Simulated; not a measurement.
**One crystal, many levels of theory: AlH3 (R-3c)**

What gap does each level of theory give for AlH3 (R-3c), and in what time?

Program: an electronic-structure code. Level of theory: density functionals, hybrids and G0W0, plane waves, PAW. Results are calculated unless marked as measured.

Report form: the programs' logs are mostly left out.

In doubt: masses and optical values from hybrid runs of this build are listed as unsure (step 9), which bears on the screening that GW takes from such a start.

### 1. The structure

Symmetry: R-3c, No. 167, trigonal system. The conventional cell has a = 4.449 Å, b = 4.449 Å, c = 11.804 Å, α = 90.00°, β = 90.00°, γ = 120.00°. Nearest to Al lie 6 H at 1.72 Å. Nearest to H lie 2 Al at 1.72 Å. Farther neighbours are not listed.

The cell and positions come from the Crystallography Open Database and are kept as given unless a step says otherwise. The default PAW set here is soft_2. Its files were made with PBE.

### 2. LDA on the 6×6×6 mesh

This step: DFT, LDA, plane waves, PAW.

input.yaml

```yaml
crystal:
  lattice:
    - [2.22465, 1.2844022764, 3.9345666667]
    - [-2.22465, 1.2844022764, 3.9345666667]
    - [0.0, -2.5688045527, 3.9345666667]
  atoms:
    - { symbol: Al, position: [0.0, 0.0, 0.0] }
    - { symbol: Al, position: [0.5, 0.5, 0.5] }
    - { symbol: H, position: [0.878, 0.622, 0.25] }
    - { symbol: H, position: [0.25, 0.878, 0.622] }
    - { symbol: H, position: [0.622, 0.25, 0.878] }
    - { symbol: H, position: [0.122, 0.378, 0.75] }
    - { symbol: H, position: [0.75, 0.122, 0.378] }
    - { symbol: H, position: [0.378, 0.75, 0.122] }
kpoints:
  mp_grid: { grid: [6, 6, 6] }
  band_path:
    path:
      - [0.0, 0.0, 0.0]
      - [0.5, 0.5, 0.5]
      - [0.7622910261, 0.2377089739, 0.5]
      - [0.5, -0.2377089739, 0.2377089739]
      - [0.5, 0.0, 0.0]
      - [0.3688544869, -0.3688544869, 0.0]
      - [0.6311455131, 0.0, 0.3688544869]
      - [0.5, 0.0, 0.5]
      - [0.5655727565, 0.0, 0.4344272435]
    npoints: 1
hamiltonian:
  xc: lda
scf:
  occupations: { method: fixed }
  n_extra_bands: 6
output:
  forces: true
  stress: true
  eigenvalues: true
  write_density: true
  write_potential: true
  elf: true
  volumetric_format: npy
```

On the command line:

```console
$ dft run input.yaml --threads 3 --pin off --max-ram 64512MiB --backend cuda --events-out ev --progress --plain --runs-dir out --devices 1 --max-vram 24GiB  # rebuilt from the run's record
```

It took 1.7 s on 1 × NVIDIA H100 80GB HBM3 (shared by 3 runs) with 3 threads of AMD EPYC 7R13 (Zen 3), shared host; peak memory 0.91 GiB.

This step gave:

- pressure: -1.347 GPa
- gap: 1.954 eV
- valence top at: k = (0.566, 0.000, 0.434)
- conduction bottom at: Γ
- least direct gap: 2.014 eV

Over mesh and listed points the gap is 1.954 eV, from k = (0.566, 0.000, 0.434) to k = Γ. The least direct gap found is 2.014 eV, at k = Γ. On the 6×6×6 mesh alone the same run gives 1.962 eV, so that mesh misses an edge of LDA: 1.962 − 1.954 = +0.008 eV.

### 3. PBE on the 6×6×6 mesh

Levels along a band path and on the mesh show where this functional puts the band edges.

This step: DFT, PBE, plane waves, PAW.

input.yaml, the sections that differ from step 2:

```yaml
kpoints:
  mp_grid: { grid: [6, 6, 6] }
  band_path:
    path:
      - [[0.0, 0.0, 0.0], [0.5, 0.5, 0.5], [0.7622910261068, 0.2377089738932, 0.5]]
      - [[0.4999999999973, -0.2377089738918, 0.2377089738917], [0.5000000000017, 3.748449628101e-12, 1.030064881351e-12], [0.0, 0.0, 0.0], [0.3688544869446, -0.3688544869446, 0.0]]
      - [[0.6311455130521, 7.052134683981e-13, 0.3688544869459], [0.4999999999963, -1.709534324762e-12, 0.499999999999], [0.0, 0.0, 0.0]]
    npoints: 10
hamiltonian:
  xc: pbe
scf:
  occupations: { method: fermi_dirac, width: 0.02 }
  n_extra_bands: 6
# crystal, output: as in step 2
```

It took 6 s on 1 × NVIDIA H100 80GB HBM3 (shared by 3 runs) with 3 threads; peak memory 0.99 GiB; 3.9 s of CPU time.

Numbers from this step:

| Property | Result |
| --- | --- |
| pressure | 1.196 GPa |
| filled bands | 6 |
| gap | 2.289 eV |
| valence top at | k = (0.566, 0.000, 0.434) |
| conduction bottom at | Γ |
| least direct gap | 2.374 eV |

Over mesh and path the gap is 2.289 eV, from k = (0.566, 0.000, 0.434) to k = Γ. The least direct gap found is 2.374 eV, at k = Γ. On the 6×6×6 mesh alone the same run gives 2.306 eV, so that mesh misses an edge of PBE: 2.306 − 2.289 = +0.017 eV. PBE against LDA: 2.289 − 1.954 = +0.335 eV, with the same mesh, files and cutoff, and both edges at the same k points.

### 4. r2SCAN on the 6×6×6 mesh

r2SCAN is a meta-GGA: it depends on the kinetic-energy density as well as on the density and its gradient.

This step: DFT, r2SCAN, plane waves, PAW.

input.yaml

```yaml
crystal:
  lattice:
    - [2.22465, 1.2844022764, 3.9345666667]
    - [-2.22465, 1.2844022764, 3.9345666667]
    - [0.0, -2.5688045527, 3.9345666667]
  atoms:
    - { symbol: Al, position: [0.0, 0.0, 0.0] }
    - { symbol: Al, position: [0.5, 0.5, 0.5] }
    - { symbol: H, position: [0.878, 0.622, 0.25] }
    - { symbol: H, position: [0.25, 0.878, 0.622] }
    - { symbol: H, position: [0.622, 0.25, 0.878] }
    - { symbol: H, position: [0.122, 0.378, 0.75] }
    - { symbol: H, position: [0.75, 0.122, 0.378] }
    - { symbol: H, position: [0.378, 0.75, 0.122] }
kpoints:
  mp_grid: { grid: [6, 6, 6] }
  band_path:
    path:
      - [0.0, 0.0, 0.0]
      - [0.5, 0.5, 0.5]
      - [0.7622910261, 0.2377089739, 0.5]
      - [0.5, -0.2377089739, 0.2377089739]
      - [0.5, 0.0, 0.0]
      - [0.3688544869, -0.3688544869, 0.0]
      - [0.6311455131, 0.0, 0.3688544869]
      - [0.5, 0.0, 0.5]
      - [0.5655727565, 0.0, 0.4344272435]
    npoints: 1
hamiltonian:
  xc: r2scan
scf:
  occupations: { method: fixed }
  n_extra_bands: 6
output:
  forces: true
  stress: true
  eigenvalues: true
```

Elapsed: 9.6 s, on 1 × NVIDIA H100 80GB HBM3 (shared by 3 runs) with 3 threads; peak memory 1 GiB.

Numbers from this step:

```yaml
pressure: -0.9337 GPa
gap: 2.944 eV
valence_top_at: k = (0.566, 0.000, 0.434)
conduction_bottom_at: Γ
least_direct_gap: 3.047 eV
```

Over mesh and listed points the gap is 2.944 eV, from k = (0.566, 0.000, 0.434) to k = Γ. The least direct gap found is 3.047 eV, at k = Γ. On the 6×6×6 mesh alone the same run gives 2.962 eV, so that mesh misses an edge of r2SCAN: 2.962 − 2.944 = +0.018 eV. r2SCAN against PBE: 2.944 − 2.289 = +0.655 eV. The runs also differ in plane-wave cutoff (420 eV and 500 eV), so how much of this comes from the functional alone is not known.

### 5. HSE06 on the 4×4×4 mesh

HSE06 mixes in a quarter of exact exchange at short range.

This step: DFT, HSE06, plane waves, PAW.

Changes to input.yaml since step 4:

```diff
@@ -15,3 +15,3 @@
 kpoints:
-  mp_grid: { grid: [6, 6, 6] }
+  mp_grid: { grid: [4, 4, 4] }
   band_path:
@@ -29,3 +29,3 @@
 hamiltonian:
-  xc: r2scan
+  xc: hse06
 scf:
```

The job ended after 24 s (1 × NVIDIA H100 80GB HBM3 (shared by 3 runs) with 3 threads; peak memory 1.3 GiB).

Numbers from this step:

```yaml
gap: 3.391 eV
valence_top_at: k = (0.566, 0.000, 0.434)
conduction_bottom_at: Γ
least_direct_gap: 3.506 eV
exact_exchange_fraction: 0.25
```

Over mesh and listed points the gap is 3.391 eV, from k = (0.566, 0.000, 0.434) to k = Γ. The least direct gap found is 3.506 eV, at k = Γ. On the 4×4×4 mesh alone the same run gives 3.414 eV, so that mesh misses an edge of HSE06: 3.414 − 3.391 = +0.023 eV. HSE06 against PBE: 3.391 − 2.289 = +1.102 eV. The runs also differ in mesh (6×6×6 and 4×4×4), so how much of this comes from the functional alone is not known. The program's warnings for this run: stress exchange threshold loose; stress scf threshold loose.

### 6. PBE0 on the 4×4×4 mesh

PBE0 mixes in a quarter of exact exchange at all distances.

This step: DFT, PBE0, plane waves, PAW.

Changes to input.yaml since step 5:

```diff
@@ -29,3 +29,3 @@
 hamiltonian:
-  xc: hse06
+  xc: pbe0
 scf:
```

It took 7.8 s on 1 × NVIDIA H100 80GB HBM3 (shared by 3 runs) with 3 threads; peak memory 1.3 GiB; 13 s of CPU time.

Numbers from this step:

```yaml
gap: 4.122 eV
valence_top_at: k = (0.566, 0.000, 0.434)
conduction_bottom_at: Γ
least_direct_gap: 4.234 eV
exact_exchange_fraction: 0.25
```

Over mesh and listed points the gap is 4.122 eV, from k = (0.566, 0.000, 0.434) to k = Γ. The least direct gap found is 4.234 eV, at k = Γ. On the 4×4×4 mesh alone the same run gives 4.144 eV, so that mesh misses an edge of PBE0: 4.144 − 4.122 = +0.022 eV. PBE0 against HSE06: 4.122 − 3.391 = +0.731 eV, with the same mesh, files and cutoff, and both edges at the same k points. The program's warnings for this run: stress exchange threshold loose; stress scf threshold loose.

### 7. DDH-PBE0 on the 4×4×4 mesh

The input asks for a share of exact exchange of one over the crystal's ε∞, which the program works out first.

This step: DFT, dielectric-dependent PBE0 (fraction 1/eps_inf of PBE), plane waves, PAW.

Changes to input.yaml since step 6:

```diff
@@ -14,2 +14,3 @@
     - { symbol: H, position: [0.378, 0.75, 0.122] }
+  host: atoms
 kpoints:
@@ -29,3 +30,6 @@
 hamiltonian:
-  xc: pbe0
+  xc:
+    exchange: pbe
+    correlation: pbe
+    exx: { coeff: inverse_dielectric }
 scf:
```

The job ended after 20 s (1 × NVIDIA H100 80GB HBM3 (shared by 3 runs) with 3 threads; peak memory 1.4 GiB; 34 s of CPU time).

This step gave:

| Item | Value |
| --- | --- |
| gap | 3.922 eV |
| valence top at | k = (0.566, 0.000, 0.434) |
| conduction bottom at | Γ |
| least direct gap | 4.032 eV |
| exact-exchange fraction | 0.2236 |

Over mesh and listed points the gap is 3.922 eV, from k = (0.566, 0.000, 0.434) to k = Γ. The least direct gap found is 4.032 eV, at k = Γ. On the 4×4×4 mesh alone the same run gives 3.944 eV, so that mesh misses an edge of DDH-PBE0: 3.944 − 3.922 = +0.022 eV. DDH-PBE0 against PBE0: 3.922 − 4.122 = −0.200 eV, with the same mesh, files and cutoff, and both edges at the same k points. The program's warnings for this run: stress exchange threshold loose; stress scf threshold loose.

### 8. G0W0@PBE, 4×4×4 mesh, 433 empty bands, screening to 200 eV

G0W0 replaces the xc potential by a self-energy built once from the orbitals of the start. Levels are corrected in the window of bands that the input names, at points of the mesh.

This step: G0W0 on PBE, plane waves, PAW.

input.yaml

```yaml
crystal:
  lattice:
    - [2.22465, 1.2844022764, 3.9345666667]
    - [-2.22465, 1.2844022764, 3.9345666667]
    - [0.0, -2.5688045527, 3.9345666667]
  atoms:
    - { symbol: Al, position: [0.0, 0.0, 0.0] }
    - { symbol: Al, position: [0.5, 0.5, 0.5] }
    - { symbol: H, position: [0.878, 0.622, 0.25] }
    - { symbol: H, position: [0.25, 0.878, 0.622] }
    - { symbol: H, position: [0.622, 0.25, 0.878] }
    - { symbol: H, position: [0.122, 0.378, 0.75] }
    - { symbol: H, position: [0.75, 0.122, 0.378] }
    - { symbol: H, position: [0.378, 0.75, 0.122] }
kpoints:
  mp_grid: { grid: [4, 4, 4] }
hamiltonian:
  xc: pbe
scf:
  occupations: { method: fixed }
gw:
  n_empty_bands: 433
  ecut_chi: 200.0
  qp_bands: [v2, c2]
  qp_kpoints: band_edges
  screening: { model: contour_deformation }
```

Elapsed: 14 s, on 1 × NVIDIA H100 80GB HBM3 (shared by 3 runs) with 3 threads; peak memory 1.6 GiB; 20 s of CPU time.

This step gave:

```
bands summed                                    : 439
RPA ε∞ on this mesh (eigenvalues)               : 4.088, 4.088, 4.293
plane waves in the screening matrix             : 429
G0W0 gap over the corrected points              : 4.449 eV
k of the valence top                            : 0, -0.5, -0.5
k of the conduction bottom                      : 0, 0, 0
starting gap on the mesh                        : 2.305 eV
Z at the valence top                            : 0.7762
Z at the conduction bottom                      : 0.8040
least direct G0W0 gap over the corrected points : 4.546 eV
```

Over 11 of 13 irreducible mesh points the G0W0 gap is 4.449 eV, from k = (0.000, -0.500, -0.500) to k = Γ. The PBE gap of this run on the mesh is 2.305 eV. Other states bound it: the two that bound the G0W0 gap lie 2.327 eV apart in PBE, so state for state the correction is 4.449 − 2.327 = +2.122 eV, while gap against gap it is 4.449 − 2.305 = +2.144 eV.

### 9. G0W0@HSE06, 4×4×4 mesh, 433 empty bands, screening to 200 eV

This step: G0W0 on HSE06, plane waves, PAW.

Changes to input.yaml since step 8:

```diff
@@ -17,3 +17,3 @@
 hamiltonian:
-  xc: pbe
+  xc: hse06
 scf:
```

The job ended after 23 s (1 × NVIDIA H100 80GB HBM3 (shared by 3 runs) with 3 threads; peak memory 1.7 GiB; 32 s of CPU time).

Numbers from this step:

* bands summed: 439
* RPA ε∞ on this mesh (eigenvalues): 3.444, 3.444, 3.574
* plane waves in the screening matrix: 429
* G0W0 gap over the corrected points: 5.041 eV
* k of the valence top: 0, -0.5, -0.5
* k of the conduction bottom: 0, 0, 0
* starting gap on the mesh: 3.414 eV
* Z at the valence top: 0.8051
* Z at the conduction bottom: 0.8288
* least direct G0W0 gap over the corrected points: 5.161 eV

Over 11 of 13 irreducible mesh points the G0W0 gap is 5.041 eV, from k = (0.000, -0.500, -0.500) to k = Γ. The HSE06 gap of this run on the mesh is 3.414 eV. The two states that bound the G0W0 gap lie that far apart at the start, so the correction of the gap is 5.041 − 3.414 = +1.627 eV. G0W0@HSE06 against G0W0@PBE with 439 bands: 5.041 − 4.449 = +0.592 eV, with the same mesh, files and cutoffs, and both edges at the same k points.

(Continued in part 2 of 2.)

[Paths, hosts, dates, memory and timing lines, banners, echoed tables and standing remarks are left out of the program output.]

[Logs are printed without paths, hosts, clocks, repeated set-up lines and the standing remarks that a program may print on its own settings, such as how far it seeks lower states.]

[Runs of the session that timed out or met a known fault of the program may be left out.]

[Cells called generated may have been cut or substituted from an entry of the Crystallography Open Database or the Materials Project.]

[Hosts, paths, dates, database ids (printed as entryN), source tags and the programs' standing remarks are cut or masked in the printed files.]

[Where an RPA ε∞ is given, it is that of the G0W0 mesh and is not shown converged in it. Names of k-points follow the symmetry that the program found, which can be lower than the space group named. Band edges on a path are those of the sampled points; other points can move an edge, and change direct to indirect where valleys lie close.]

[Hybrid gaps are those of their k-mesh and are not shown converged in it.]
